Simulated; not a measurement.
# The substitutional impurity Si_Li in LiF (Fm-3m) at charge +1, part 2 of 2

Wanted: the geometry of Si_Li at charge +1 in LiF (Fm-3m), and the states that it brings. We take a cell of 54 host atoms with 1 Li taken out and 1 Si put in.

Plane-wave PAW DFT, PBEsol; relaxation and single points of a defect supercell at fixed charge in a uniform background.

So far: Set-up; Relaxing the atoms, PBEsol.

## 3. Single point

Level of this step: plane-wave PAW DFT, PBEsol; single point of a charged defect supercell on the structure relaxed with PBEsol; PAW set soft_1.

Defect states can disperse in a cell of this size, so the energy is taken again at a 2×2×2 shifted mesh, on the relaxed structure. This run also reports how far each state near the gap is spread.

The sampling is now a 2×2×2 shifted mesh.

Input file qp1.point/input.yaml:

```yaml
crystal:
  checkpoint: "../qp1.relax.run"
  host: checkpoint
total_charge: 1
basis:
  ecutwfc: 420
  xc_grid: 2
hamiltonian:
  xc: pbesol
  pseudopotentials: { kind: paw, paw: { folder: soft_1 }, xc_functional: pbe }
kpoints:
  mp_grid: { grid: [2, 2, 2], shift: [0.5, 0.5, 0.5] }
scf:
  occupations: { method: fermi_dirac, width: 0.01 }
  max_iter: 100
output:
  forces: true
  eigenvalues: true
  charged_corrections:
    epsilon: 2.09
    static_epsilon: 9.46
    defect_position: [0.666667, 0.666667, 0.333333]
  eigenstates: { localisation: true }
  populations: true
  band_densities: [{ bands: [v1, v1] }, { bands: [c1, c1] }]
  write_density: true
  write_potential: true
  volumetric_format: npy
checkpoint:
  read: "../qp1.relax.run"
  write: "../qp1.point.run"
  compress: false
  write_wavefunctions: false
  write_every: 100000
```

Run with:

```
$ dft run input.yaml --threads 4 --pin off --max-ram 7536MiB --backend cpu --events-out ev --progress --plain --runs-dir out
```

Numbers of over 12 decimals in the logs are rounded to 6 here.

The program printed:

```text
[...]
crystal.checkpoint: the structure is that of <dir>, a `relax` run, at its step 11: its result, under pbesol at a charge of 1 e; 54 atoms read, 0 with a starting moment; crystal.structure_sha256 for this input is
[...]
Crystal: 54 atoms, lattice volume = 434.138 Å³
Basis set: ecut = 420 eV, 8441 PW (Γ), exchange–correlation on 120×120×120 points (8 copies of the dense FFT grid, shifted against one another)
Bands: 189, of which v1, the nominal top of the filled ones, is band 135 counted from 1 (134 counted from 0)
Symmetry: 1 space group operations
[...]
k-points: 4 of 8 (time reversal used)
[...]
Stability of the state it starts from, as read at its close in the unpolarized treatment: not read negative (Ritz values of 1 − χ₀K, real part plus size of imaginary part, from 1.0 to 1.2, by its mixing steps under no symmetry)
[...]
iter 1 solved again at ethr=7.48e-7 eV; its pass at ethr=3.10e-3 eV (dr2=2.02e-3 eV) is discarded
[...]
SCF iter   6: F=-27595.796574 eV  HF=-27595.796574 eV  |F-HF|=1.07e-9  |Δ(HF+E_count)|=   1.66e-7  Δρ=1.93e-6  dr2=8.74e-9  ethr=3.70e-11  ⟨swp⟩=5.0  Hψ=3709  notcnv=0
SCF 1 converged in 6 iterations: F = -27595.796574 eV  dr2 = 8.74e-9
[...]
SCF converged after 6 iterations
Free energy (F): -27595.796574 eV
[...]
Internal energy: -27595.796574 eV  (E = F + TS)
E sigma→0 (E₀):  -27595.796574 eV
Fermi energy:    7.316453 eV
[...]
--- Forces (eV/Å), atoms counted from 1 ---
  atom   1  Li    -0.00039079     0.00037020    -0.00622648
  atom   2  F      0.00163587     0.00318658     0.00177259
  [... 18 atoms left out ...]
  atom  21  Li    -0.00751695     0.00800727     0.00103469
  [... 6 atoms left out ...]
  atom  28  F     -0.00182945    -0.00573109    -0.02960569
  [... 3 atoms left out ...]
  atom  32  F      0.00048580    -0.02619330    -0.00428716
  atom  33  Li     0.00006026     0.00652790     0.00337205
  atom  34  F      0.02313862    -0.00243648     0.00099951
  atom  35  Li    -0.01163041     0.00085765     0.01016896
  [... 8 atoms left out ...]
  atom  44  F     -0.04828912    -0.00763228    -0.00424600
  [... 1 atom left out ...]
  atom  46  F      0.00514123     0.05039500     0.00576776
  [... 3 atoms left out ...]
  atom  50  F      0.00472750     0.00040834     0.04190655
  atom  51  Si     0.02174471    -0.01608911    -0.01389401
  [... 3 atoms left out ...]
  max |Σ_I F_I| component: 2.10e-5 eV/Å
--- Charged-cell corrections in eV (Makov–Payne, q = +1.000 e, ε = 2.090 of the electrons, 9.460 with the ions) ---
[...]
E_corr1          = +1.314032  (monopole, q²α_M/2εL)
  F Makov-Payne    = n/a  (the rows are of the electrons' constant alone; dft place-levels tells what screens the charge)
[...]
--- Band table (eV) ---
[...]
[... further k-points left out ...]
--- Löwdin populations: 54 sites ---
  site symbol       q [e]
     0     Li      2.2161
     1      F      7.7180
  [... 18 atoms left out ...]
    20     Li      2.2249
  [... 6 atoms left out ...]
    27      F      7.6510
  [... 3 atoms left out ...]
    31      F      7.6545
    32     Li      2.2249
    33      F      7.6541
    34     Li      2.2247
  [... 8 atoms left out ...]
    43      F      7.5322
  [... 1 atom left out ...]
    45      F      7.5314
  [... 3 atoms left out ...]
    49      F      7.5353
    50     Si      3.0747
  [... 3 atoms left out ...]
  spilling = 0.005891 (of n_electrons = 270.000000)
--- Band densities, each state counted as filled ---
  window                                       electrons  max residual (eV)  cut levels
  bands: [v1, v1]                               2.000000             2.7e-9           0
  bands: [c1, c1]                               2.000000             8.2e-5           0
```

Elapsed: 25 s, on 4 threads of Intel Xeon Platinum 8375C at 2.90GHz (Ice Lake), shared host; peak memory 1.8 GiB.

Reading the cycles: dr2 is the Hartree energy of the density residual (eV), the measure of convergence; HF is the Harris–Foulkes estimate of the energy, which meets the free energy F at convergence.

Under PBEsol at a 2×2×2 shifted mesh the largest force component on this structure is 0.05 eV/Å.

From eigenstates.tsv, first k-point; energies on the run's zero. The participation number counts the atoms that a state is spread over, of 54; bands count from 0.

```tsv
spin	band	energy (eV)	occupation	participation	largest share on	share
both	129	1.189	2.00	20.6	F2	0.10
both	130	1.212	2.00	22.8	F42	0.08
both	131	1.227	2.00	22.3	F52	0.07
both	132	1.293	2.00	23.6	F54	0.06
both	133	1.329	2.00	18.6	F24	0.11
both	134	5.064	2.00	4.6	Si51	0.42
both	135	9.497	0.00	6.3	Si51	0.36
both	136	9.617	0.00	5.7	Si51	0.38
both	137	10.171	0.00	9.2	Si51	0.28
both	138	11.136	0.00	48.5	Si51	0.05
both	139	11.903	0.00	46.1	F26	0.03
```

Under PBEsol at the first k-point of a 2×2×2 shifted mesh, the highest filled state is spread over 5 of 54 atoms, and the lowest empty one, 4.43 eV above it, is spread over 6 of 54 atoms.

Löwdin populations of the atoms near the centre, and their excess over far atoms of the same element, which can also hold differences between inequivalent host sites (the log counts sites from 0):

```tsv
atom	distance from the centre (Å)	electrons	excess
Si51	0.12	3.075	-
F44	1.96	7.532	-0.186
F46	1.96	7.531	-0.187
F50	1.97	7.535	-0.183
F28	2.23	7.651	-0.067
F32	2.24	7.655	-0.064
F34	2.24	7.654	-0.064
Li33	2.82	2.225	0.008
```

Smooth density of the highest filled band in the ac plane at fractional y = 0.667, through the centre, with atoms of Li and Si within 0.45 Å of it.

Ten steps, logarithmic in the rise over the least value, from '0' (0.00 Å⁻³) to '9' (0.29 Å⁻³), each cell a mean:
```
000000000000000000000000
000000000000000000000000
000000000000000000000000
000000000000000000000000
000000000000000000000000
000000000000000000000000
000000000000000000000000
000000000000000000000000
000000000000000000000000
000000000011110000000000
000000000012333210000000
000000000024566531000000
000000000024678764100000
000000000025799986300000
000000000024799987620000
000000000013689987641000
000000000002579987652000
000000000001257887652000
000000000000025777642000
000000000000002455531000
000000000000000123210000
000000000000000011100000
000000000000000000000000
000000000000000000000000
```
Columns run along a (8.5 Å), rows up along c (8.5 Å). Atoms in or near the plane, at fractional coordinates: Li at (0.02, 0.98), Li at (0.02, 0.33), Li at (0.00, 0.67), Li at (0.33, 0.00), Li at (0.33, 0.33), Li at (0.33, 0.67), Li at (0.66, 0.99), Si at (0.68, 0.33), Li at (0.66, 0.68).

Smooth density of the lowest empty band in the ac plane at fractional y = 0.667, through the centre, with atoms of Li and Si within 0.45 Å of it.

Ten steps, logarithmic in the rise over the least value, from '0' (0.00 Å⁻³) to '9' (0.20 Å⁻³), each cell a mean:
```
110000000000000220111111
000000000000000010011111
000000000000000000000000
000000000000000000000000
000000000000000000000000
000000000000000000000000
000000000011100220000000
000000011112221120000000
000000000123333321000000
000000000123445443210000
000000000124566654321000
000000000024577876431100
000000000012578997642110
000000000112368999753210
000000010123456899864210
000000011134677667864310
000000001134679876654210
000000000124578998642100
100000000013467999852000
110000000001346788764100
110000000000134667654210
110000000000013455543210
000000000000001234432210
000000000000000122322210
```
Columns run along a (8.5 Å), rows up along c (8.5 Å). Atoms in or near the plane, at fractional coordinates: Li at (0.02, 0.98), Li at (0.02, 0.33), Li at (0.00, 0.67), Li at (0.33, 0.00), Li at (0.33, 0.33), Li at (0.33, 0.67), Li at (0.66, 0.99), Si at (0.68, 0.33), Li at (0.66, 0.68).

Electrostatic potential energy in the ac plane at fractional y = 0.667, through the centre, with atoms of Li and Si within 0.45 Å of it. With pseudopotentials it is smooth inside the atoms' cores, unlike the true potential.

Ten even steps from '0' (-31 eV) to '9' (8 eV), each cell a mean:
```
004899840269997202799984
425899985579999644799998
877899999899999988899999
999999999999999999999999
999999999999998999999999
899998768999986579999977
379998523799984126999852
038999510389995103899951
026999830279998423799983
557999985579999876899998
989999999899999999999999
999999999999999999999999
999999999999988789999999
799999778999974247899987
258998523799971001689973
016999500389982251279973
114899830279995143058986
646899985579998410058998
988999999899999863368999
999999999999999988788999
999999999999999999999999
899999778999998789999988
579998523799985358999975
037999500389984015899972
```
Columns run along a (8.5 Å; values clipped at the 3rd and 97th percentile), rows up along c (8.5 Å). Atoms in or near the plane, at fractional coordinates: Li at (0.02, 0.98), Li at (0.02, 0.33), Li at (0.00, 0.67), Li at (0.33, 0.00), Li at (0.33, 0.33), Li at (0.33, 0.67), Li at (0.66, 0.99), Si at (0.68, 0.33), Li at (0.66, 0.68).

From the caveats of place-levels on the PBEsol run of this state at a 2×2×2 shifted mesh, each cut to its opening words:

- charge +1: it parts from the run at its places by a charge that spreads by about 1.3 Å along one vector (1.2 Å or more is wide), by its potential at epsilon 2.09, taken [...]
- charge +1: its alignment with the host at atomic sites is doubtful: the cell is too small to show whether the defect's potential has decayed: take a larger one

## 4. Outcome

```
charge                                                                 : +1
total moment                                                           : none, the run has no spin polarisation
energy gained in the first finished relaxation of this state as set up : 1.33 eV, from the randomly displaced start
largest displacement from the ideal sites                              : 0.25 Å
neighbours of Si51                                                     : F 1.88, F 1.88, F 1.89, F 2.30, F 2.31, F 2.31 Å
move of Si51 off its site                                              : 0.12 Å
highest filled state at the first k-point                              : spread over 5 of 54 atoms
lowest empty state at the first k-point                                : 4.43 eV above it, spread over 6 of 54 atoms
```

What this shows: At charge +1 the cell relaxes by 1.33 eV from its start (a figure that depends in part on that start) in its first finished relaxation; after the last one (PBEsol) atoms stand up to 0.25 Å from the ideal sites; at the first k-point the highest filled state is spread over 5 of 54 atoms and the lowest empty one lies 4.43 eV above it. place-levels (PBEsol) holds charge +1 at 0 μB, and puts (+2/+1) at 3.90 eV and (+1/0) at 6.74 eV above the valence top, with a gap of 9.06 eV. The energy fell by 1.328 eV from the randomly displaced start; against the sites as typed, F32 ends farthest off, by 0.25 Å, once the mean shift is taken out. Against a neutral run at the same places, place-levels reads the difference in charge as wide (1.32 Å where it is widest against the cell, wide from 1.20 Å); the carrier so read can be that of either run. Keep in mind: the images are only 8.5 Å apart; PBEsol makes the gap too small and tends to spread out bound carriers.

[Logs are printed without paths, hosts, clocks, repeated set-up lines and the standing remarks that a program may print on its own settings, such as how far it seeks lower states.]

[Hosts, paths, dates, database ids (printed as entryN), source tags and the programs' standing remarks are cut or masked in the printed files.]

[A defect's name tells the site on which it was built; relaxed atoms can leave that site.]

[For some hosts the program warned that the k-mesh of the response run may be too coarse for force constants and the static dielectric constant; such warnings are not shown here.]
